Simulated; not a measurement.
# The self-interstitial N_i (6-fold void) in AlN (P6_3mc) at charge −1, part 2 of 2

How does the lattice of AlN (P6_3mc) respond to N_i (6-fold void) at charge −1, and which states lie at the filling edge? The model is a cell of 72 host atoms with 1 N put in.

Plane-wave PAW DFT, r2SCAN and PBEsol; relaxation and single points of a defect supercell at fixed charge in a uniform background.

So far. Step 2 (Geometry, r2SCAN): Among the atoms that came to bonding distance: N71–N73 1.50 Å (from 1.82).

## 3. Single point

Level of this step: plane-wave PAW DFT, r2SCAN; single point of a charged defect supercell on the structure relaxed with r2SCAN; PAW set soft_1.

Defect states can disperse in a cell of this size, so the energy is taken again at a 2×2×2 shifted mesh, on the relaxed structure. This run also reports how far each state near the gap is spread.

The sampling is now a 2×2×2 shifted mesh.

qm1.point/input.yaml

```yaml
crystal:
  checkpoint: "../qm1.relax.run"
  host: checkpoint
total_charge: -1
basis:
  ecutwfc: 500
  xc_grid: 2
hamiltonian:
  xc: r2scan
  pseudopotentials: { kind: paw, paw: { folder: soft_1 } }
kpoints:
  mp_grid: { grid: [2, 2, 2], shift: [0.5, 0.5, 0.5] }
scf:
  occupations: { method: fermi_dirac, width: 0.01 }
  max_iter: 80
output:
  forces: true
  eigenvalues: true
  charged_corrections:
    epsilon: [4.49, 4.49, 4.72]
    static_epsilon: [8.15, 8.15, 9.65]
    defect_position: [0.768304, 0.717485, 0.095]
  eigenstates: { localisation: true }
  populations: true
  band_densities: [{ bands: [v1, v1] }, { bands: [c1, c1] }]
  write_density: true
  write_potential: true
  volumetric_format: npy
checkpoint:
  read: "../qm1.relax.run"
  write: "../qm1.point.run"
  compress: false
  write_wavefunctions: false
  write_every: 100000
```

Command:

```bash
$ dft run input.yaml --threads 4 --pin off --max-ram 15073MiB --backend cpu --events-out ev --progress --plain --runs-dir out
```

Numbers of over 12 decimals in the logs are rounded to 6 here.

Output:

```text
[...]
crystal.checkpoint: the structure is that of <dir>, a `relax` run, at its step 11: its result, under r2scan at a charge of -1 e; 73 atoms read, 0 with a starting moment; crystal.structure_sha256 for this input is
[...]
Crystal: 73 atoms, lattice volume = 748.907 Å³
Basis set: ecut = 500 eV, 18913 PW (Γ), exchange–correlation on 144×144×150 points (8 copies of the dense FFT grid, shifted against one another)
Bands: 220, of which v1, the nominal top of the filled ones, is band 147 counted from 1 (146 counted from 0)
Symmetry: 1 space group operations
[...]
k-points: 4 of 8 (time reversal used)
[...]
SCF iter   6: F=-33796.473658 eV  HF=-33796.473658 eV  |F-HF|=1.17e-8  |Δ(HF+E_count)|=   1.92e-7  Δρ=2.49e-6  dr2=3.30e-8  dr2_τ=4.36e-9  ethr=3.40e-11  ⟨swp⟩=11.5  Hψ=6002  notcnv=0
SCF 1 converged in 6 iterations: F = -33796.473658 eV  dr2 = 3.30e-8
[...]
SCF converged after 6 iterations
Free energy (F): -33796.473658 eV
[...]
Internal energy: -33796.473658 eV  (E = F + TS)
E sigma→0 (E₀):  -33796.473658 eV
Fermi energy:    10.466771 eV
[...]
--- Forces (eV/Å), atoms counted from 1 ---
  atom   1  Al     0.02988721    -0.01564623    -0.01830022
  atom   2  Al    -0.02484888     0.01710817    -0.01935991
  [... 33 atoms left out ...]
  atom  36  N     -0.03450195     0.01552797     0.01384595
  [... 1 atom left out ...]
  atom  38  Al    -0.02624585     0.01646213    -0.02128401
  atom  39  N      0.03220792    -0.00920443     0.01334536
  [... 20 atoms left out ...]
  atom  60  N     -0.04623527     0.03034656     0.00122264
  [... 1 atom left out ...]
  atom  62  Al    -0.01821302     0.00652335    -0.01852500
  [... 2 atoms left out ...]
  atom  65  Al     0.02689116    -0.01619026    -0.00245530
  [... 2 atoms left out ...]
  atom  68  N     -0.06789436     0.03237123     0.04567586
  [... 1 atom left out ...]
  atom  70  Al    -0.02761460     0.01977132    -0.02943094
  atom  71  N      0.02812052    -0.01460787     0.03519471
  [... 1 atom left out ...]
  atom  73  N      0.04914666    -0.02276022     0.01942009
  max |Σ_I F_I| component: 6.60e-2 eV/Å
[...]
F Makov-Payne    = n/a  (the rows are of the electrons' constant alone; dft place-levels tells what screens the charge)
[...]
--- Band table (eV) ---
[...]
[... further k-points left out ...]
--- Löwdin populations: 73 sites ---
  site symbol       q [e]
     0     Al      1.8713
     1     Al      1.8693
  [... 33 atoms left out ...]
    35      N      6.0699
  [... 1 atom left out ...]
    37     Al      1.8638
    38      N      6.0660
  [... 20 atoms left out ...]
    59      N      6.0850
  [... 1 atom left out ...]
    61     Al      1.8250
  [... 2 atoms left out ...]
    64     Al      1.8682
  [... 2 atoms left out ...]
    67      N      6.0808
  [... 1 atom left out ...]
    69     Al      1.8583
    70      N      5.8001
  [... 1 atom left out ...]
    72      N      5.7932
  spilling = 0.008649 (of n_electrons = 294.000000)
--- Band densities, each state counted as filled ---
  window                                       electrons  max residual (eV)  cut levels
  bands: [v1, v1]                               2.000000             1.2e-9           0
  bands: [c1, c1]                               2.000000             6.4e-5           0
```

The job ended after 83 s (4 threads of Arm Neoverse V1, shared host; peak memory 4 GiB; 5.2 min of CPU time).

The column dr2 measures how far the density is from self-consistency, as an energy; F and HF (Harris–Foulkes) agree once it is small.

Under r2SCAN at a 2×2×2 shifted mesh the largest force component on this structure is 0.07 eV/Å.

From eigenstates.tsv, first k-point; energies on the run's zero. The participation number counts the atoms that a state is spread over, of 73; bands count from 0.

```
spin  band  energy (eV)  occupation  participation  largest share on  share
both   141        6.627        2.00           34.3               N68   0.09
both   142        6.690        2.00           37.7               N60   0.05
both   143        6.773        2.00           20.6               N68   0.13
both   144        6.884        2.00           22.6               N67   0.11
both   145        8.325        2.00            5.1               N71   0.33
both   146        8.416        2.00            4.7               N73   0.33
both   147       12.871        0.00           45.4              Al70   0.07
both   148       13.011        0.00           66.0               Al5   0.02
both   149       13.047        0.00           66.5               N72   0.02
both   150       13.194        0.00           65.7               Al9   0.03
both   151       13.296        0.00           62.3              Al34   0.03
```

Under r2SCAN at the first k-point of a 2×2×2 shifted mesh, the highest filled state is spread over 5 of 73 atoms, and the lowest empty one, 4.46 eV above it, is spread over 45 of 73 atoms.

Valence electrons by atom (Löwdin), nearest atoms first, with the excess over far atoms of the same element, which can also hold differences between inequivalent host sites (the log counts sites from 0):

```
atom  distance from the centre (Å)  electrons  excess
 N73                          1.09      5.793  -0.283
Al65                          1.63      1.868  -0.001
Al62                          1.80      1.825  -0.044
 N60                          1.93      6.085   0.009
Al70                          1.95      1.858  -0.011
 N68                          2.03      6.081   0.004
 N71                          2.33      5.800  -0.276
Al38                          2.76      1.864  -0.006
```

Smooth density of the highest filled band in the bc plane at fractional x = 0.768, through the centre, with atoms of Al and N within 0.45 Å of it.

Ten steps, logarithmic in the rise over the least value, from '_' (0.00 Å⁻³) to '@' (0.20 Å⁻³), each cell a mean:
```
..____________________....__::--::==**##**==..____..
______....____..______..__::==****==::::::..________
______..__________________::==******==..____________
__________________________..--==++++==::____________
______________________________..------..____________
________________________..::==--..__..______________
__________....____________--##**==..________________
____________..________..::++**++--..________________
______________________::==****::____________________
______________________::--====::____________________
______________________..::::::..____________________
____________________________________________________
____________________________________________________
____________________________________________________
____________________________________________________
______________________........______________________
____________________..::----::______________________
____________..______::--++++==__..______________....
..________..::..____::--++##++++--..________::::--::
________......______..::--==####==........__........
________....______________==**++::::====--..________
________________________..----..--**####**==..______
__________________________....::**%%@@@@%%++::______
______________________....____..++##@@@@%%++::______
```
Columns run along b (9.3 Å), rows up along c (10.0 Å). Atoms in or near the plane, at fractional coordinates: Al at (0.22, 0.50), N at (0.22, 0.19), Al at (0.22, 0.00), N at (0.22, 0.69), Al at (0.55, 0.49), N at (0.54, 0.20), Al at (0.56, 0.00), N at (0.55, 0.68), Al at (0.89, 0.50), N at (0.90, 0.21), Al at (0.91, 0.02), N at (0.89, 0.69).

Smooth density of the lowest empty band in the bc plane at fractional x = 0.768, through the centre, with atoms of Al and N within 0.45 Å of it.

Ten steps, logarithmic in the rise over the least value, from '_' (0.01 × 1e-2 Å⁻³) to '@' (3.99 × 1e-2 Å⁻³), each cell a mean:
```
++++++++--..........::::::......::....__..--------==
::........::::::..____..::::::::::::..::::==++++==--
====--::::----------------------::::::----==++++++++
++++++==::::::--==++++++==----::::----==========++++
****++==::....::==++****++--....::--====--::::::==++
++**++----++==::--++**++==::::::..::----::::==++--==
--====::++##%%++::======--++****--::----..++%%%%**--
::--::::++####**::::--::==**%%##==::----..++%%%%##--
::----::--++==--::::::..--****++::--====----++**==..
--====--::......::--::....::::::--==++++==--::::::--
======----....::------::::____::============--::--==
--------::......::::::::::..__..----::::----::..::==
........::::::::......::::..........____..::::::::::
______..::====--::____..::::::::::..____..--====--::
......::--======--::..::::------::::..::--==++==--::
..::::::----========--::::::::::----====++++++==::..
..::----::..--==++++==--..____..::==++++**++==--..__
::::::--============--....==++--::==++++++========--
..__..==##%%##++----::__==**##**--::====----++##%%**
--==----##@@%%++::......==**##**--......__==##@@%%++
####**++==****==..::--::::--====..________--****++++
@@@@%%##++::------======--::....__________::--::++%%
@@@@@@%%##--::--==========--......________......++%%
@@%%%%%%**::..::------==--::__......____....::::--##
```
Columns run along b (9.3 Å), rows up along c (10.0 Å). Atoms in or near the plane, at fractional coordinates: Al at (0.22, 0.50), N at (0.22, 0.19), Al at (0.22, 0.00), N at (0.22, 0.69), Al at (0.55, 0.49), N at (0.54, 0.20), Al at (0.56, 0.00), N at (0.55, 0.68), Al at (0.89, 0.50), N at (0.90, 0.21), Al at (0.91, 0.02), N at (0.89, 0.69).

Electrostatic potential energy in the bc plane at fractional x = 0.768, through the centre, with atoms of Al and N within 0.45 Å of it. With pseudopotentials it is smooth inside the atoms' cores, unlike the true potential.

Ten even steps from '0' (-34 eV) to '9' (12 eV), each cell a mean:
```
89976886799867876899976776
99987667899986668999997678
99999889999999899999999999
99999999999999999999999999
88899999988899999999999999
87788668877898889888997789
87884005888873138878861038
99983004999960017988950028
99997448999984248999984369
99998678999998779999987789
99976776799976667899866667
89967997799868986899769976
89976886799868986899868976
99987667899976667999976668
99999889999998789999998889
99999999999999999999999999
88899999988899999999999999
87788668887886579877896358
88884005888861028877871006
99983004999961028988983027
99997448999996479999998679
89998778999987778999987667
79976776799866766899976886
78866997699868996899867996
```
Columns run along b (9.3 Å; values clipped at the 3rd and 97th percentile), rows up along c (10.0 Å). Atoms in or near the plane, at fractional coordinates: Al at (0.22, 0.50), N at (0.22, 0.19), Al at (0.22, 0.00), N at (0.22, 0.69), Al at (0.55, 0.49), N at (0.54, 0.20), Al at (0.56, 0.00), N at (0.55, 0.68), Al at (0.89, 0.50), N at (0.90, 0.21), Al at (0.91, 0.02), N at (0.89, 0.69).

## 4. Single point on the relaxed structure, PBEsol

PBEsol on the same structure is run to see how far the result rests on the functional, though not on the errors that semilocal functionals share; the sampling changes too, to one point at (¼, ¼, ¼), so differences hold both changes. This run also reports how far each state near the gap is spread.

The sampling is now one point at (¼, ¼, ¼).

qm1.pbesol/input.yaml

```yaml
crystal:
  checkpoint: "../qm1.relax.run"
  host: checkpoint
total_charge: -1
basis:
  ecutwfc: 420
  xc_grid: 2
hamiltonian:
  xc: pbesol
  pseudopotentials: { kind: paw, paw: { folder: soft_1 }, xc_functional: pbe }
kpoints:
  mp_grid: { grid: [1, 1, 1], shift: [0.25, 0.25, 0.25] }
scf:
  occupations: { method: fermi_dirac, width: 0.01 }
  max_iter: 80
output:
  forces: true
  eigenvalues: true
  charged_corrections:
    epsilon: [4.49, 4.49, 4.72]
    static_epsilon: [8.15, 8.15, 9.65]
    defect_position: [0.768304, 0.717485, 0.095]
  eigenstates: { localisation: true }
  populations: true
  band_densities: [{ bands: [v1, v1] }, { bands: [c1, c1] }]
  write_density: true
  write_potential: true
  volumetric_format: npy
checkpoint:
  write: "../qm1.pbesol.run"
  compress: false
  write_wavefunctions: false
  write_every: 100000
```

Output:

```text
[...]
Crystal: 73 atoms, lattice volume = 748.907 Å³
Basis set: ecut = 420 eV, 14685 PW (Γ), exchange–correlation on 128×128×144 points (8 copies of the dense FFT grid, shifted against one another)
Bands: 220, of which v1, the nominal top of the filled ones, is band 147 counted from 1 (146 counted from 0)
Symmetry: 1 space group operations
[...]
k-points: 1
[...]
SCF iter   1: F=—  HF=-33027.902761 eV  |F-HF|=—  |Δ(HF+E_count)|=         —  Δρ=1.29e-1  dr2=1.51e2  ethr=3.10e-3  ⟨swp⟩=6.0  Hψ=846  notcnv=0  defer=49
[...]
SCF iter   8: F=-32980.693796 eV  HF=-32980.693796 eV  |F-HF|=4.12e-8  |Δ(HF+E_count)|=   2.56e-7  Δρ=3.53e-6  dr2=8.60e-8  ethr=3.40e-11  ⟨swp⟩=18.0  Hψ=2113  notcnv=0
SCF 1 converged in 8 iterations: F = -32980.693796 eV  dr2 = 8.60e-8
[...]
SCF converged after 8 iterations
Free energy (F): -32980.693796 eV
[...]
[... 1 atom left out ...]
  atom  73  N      0.14288148    -0.08437383    -0.18778412
  max |Σ_I F_I| component: 1.04e-4 eV/Å
[...]
--- Band table (eV) ---
[...]
--- Löwdin populations: 73 sites ---
  site symbol       q [e]
     0     Al      1.9499
     1     Al      1.9486
  [... 33 atoms left out ...]
    35      N      5.9962
  [... 1 atom left out ...]
    37     Al      1.9439
    38      N      5.9918
  [... 20 atoms left out ...]
    59      N      6.0115
  [... 1 atom left out ...]
    61     Al      1.9061
  [... 2 atoms left out ...]
    64     Al      1.9509
  [... 2 atoms left out ...]
    67      N      6.0067
  [... 1 atom left out ...]
    69     Al      1.9381
    70      N      5.7433
  [... 1 atom left out ...]
    72      N      5.7385
  spilling = 0.008025 (of n_electrons = 294.000000)
--- Band densities, each state counted as filled ---
  window                                       electrons  max residual (eV)  cut levels
  bands: [v1, v1]                               2.000000            4.9e-10           0
  bands: [c1, c1]                               2.000000             1.4e-4           0
[key lines of the parts left out:]
Fermi energy:    10.355096 eV
```

It took 15 s on 4 threads; peak memory 1.2 GiB.

Under PBEsol at one point at (¼, ¼, ¼) the largest force component on this structure is 0.19 eV/Å, so it isn't at rest in these settings.

Under PBEsol at one point at (¼, ¼, ¼), the highest filled state is spread over 5 of 73 atoms, and the lowest empty one, 3.80 eV above it, is spread over 49 of 73 atoms.

Smooth density of the highest filled band in the bc plane at fractional x = 0.768, through the centre, with atoms of Al and N within 0.45 Å of it.

Ten steps, logarithmic in the rise over the least value, from '_' (0.00 Å⁻³) to '@' (0.19 Å⁻³), each cell a mean:
```
..____..____________......__::--::==**##**==..____..
______....____..____....__::==****==::::::..________
______..__________________::==******==..____________
__________________________..--==++++==::____________
______________________________..------..____________
________________________..::==--..__..______________
________......____________==####==..________________
____________..________..::++**++--::________________
____________..________::==****::____________________
______________________::--====::____________________
______________________..::--::..____________________
____________________________________________________
____________________________________________________
____________________________________________________
____________________________________________________
______________________........______________________
____________________..::----::______________________
____________________::--++++==__..______________....
..________..::..____::--++##++++--..________::::--::
________......______..::::==%%%%==........__....::..
________________________..==****::::====--..________
________________________..----..--**####**==..______
__________________________....::**%%@@@@%%++::______
..____________________....____..++##@@@@%%++::____..
```
Columns run along b (9.3 Å), rows up along c (10.0 Å). Atoms in or near the plane, at fractional coordinates: Al at (0.22, 0.50), N at (0.22, 0.19), Al at (0.22, 0.00), N at (0.22, 0.69), Al at (0.55, 0.49), N at (0.54, 0.20), Al at (0.56, 0.00), N at (0.55, 0.68), Al at (0.89, 0.50), N at (0.90, 0.21), Al at (0.91, 0.02), N at (0.89, 0.69).

## 5. Outcome

- charge: −1
- total moment: none, the run has no spin polarisation
- energy gained in the first finished relaxation of this state as set up: 9.17 eV, from the start as set up
- largest displacement from the places given at the start (r2SCAN): 1.09 Å
- neighbours of N73 (r2SCAN): N 1.50, Al 1.75, Al 1.98, Al 1.98, Al 2.03, N 2.44 Å
- correction by place-levels, image charge and alignment (r2SCAN): 0.12 eV
- highest filled state at the first k-point (r2SCAN, 2×2×2 shifted mesh): spread over 5 of 73 atoms
- lowest empty state at the first k-point (r2SCAN, 2×2×2 shifted mesh): 4.46 eV above it, spread over 45 of 73 atoms
- highest filled state at the first k-point (PBEsol, one point at (¼, ¼, ¼)): spread over 5 of 73 atoms
- lowest empty state at the first k-point (PBEsol, one point at (¼, ¼, ¼)): 3.80 eV above it, spread over 49 of 73 atoms

What this shows: At charge −1 the cell relaxes by 9.17 eV from its start (a figure that depends in part on that start) in its first finished relaxation; after the last one (r2SCAN) atoms stand up to 1.09 Å from the places given at the start; at the first k-point (r2SCAN, 2×2×2 shifted mesh) the highest filled state is spread over 5 of 73 atoms and the lowest empty one lies 4.46 eV above it. place-levels (r2SCAN) holds charge −1 at 0 μB (lowest) and 2 μB (2.85 eV over the lowest), and puts (0/−1) at 2.13 eV and (−1/−2) at 5.79 eV (no change of the lowest state) above the valence top, with a gap of 4.88 eV. The energy fell by 9.166 eV from the randomly displaced start; against the sites as typed, N73 ends farthest off, by 1.09 Å, once the mean shift is taken out. N73 ends 1.09 Å from where it was put, so the defect's name tells the start alone. Against a neutral run at the same places, place-levels reads the difference in charge as narrow (1.05 Å where it is widest against the cell, wide from 1.72 Å); the carrier so read can be that of either run. Keep in mind (r2SCAN results): r2SCAN makes the gap too small and tends to spread out bound carriers.

[Logs are printed without paths, hosts, clocks, repeated set-up lines and the standing remarks that a program may print on its own settings, such as how far it seeks lower states.]

[Hosts, paths, dates, database ids (printed as entryN), source tags and the programs' standing remarks are cut or masked in the printed files.]

[A defect's name tells the site on which it was built; relaxed atoms can leave that site.]

[For some hosts the program warned that the k-mesh of the response run may be too coarse for force constants and the static dielectric constant; such warnings are not shown here.]
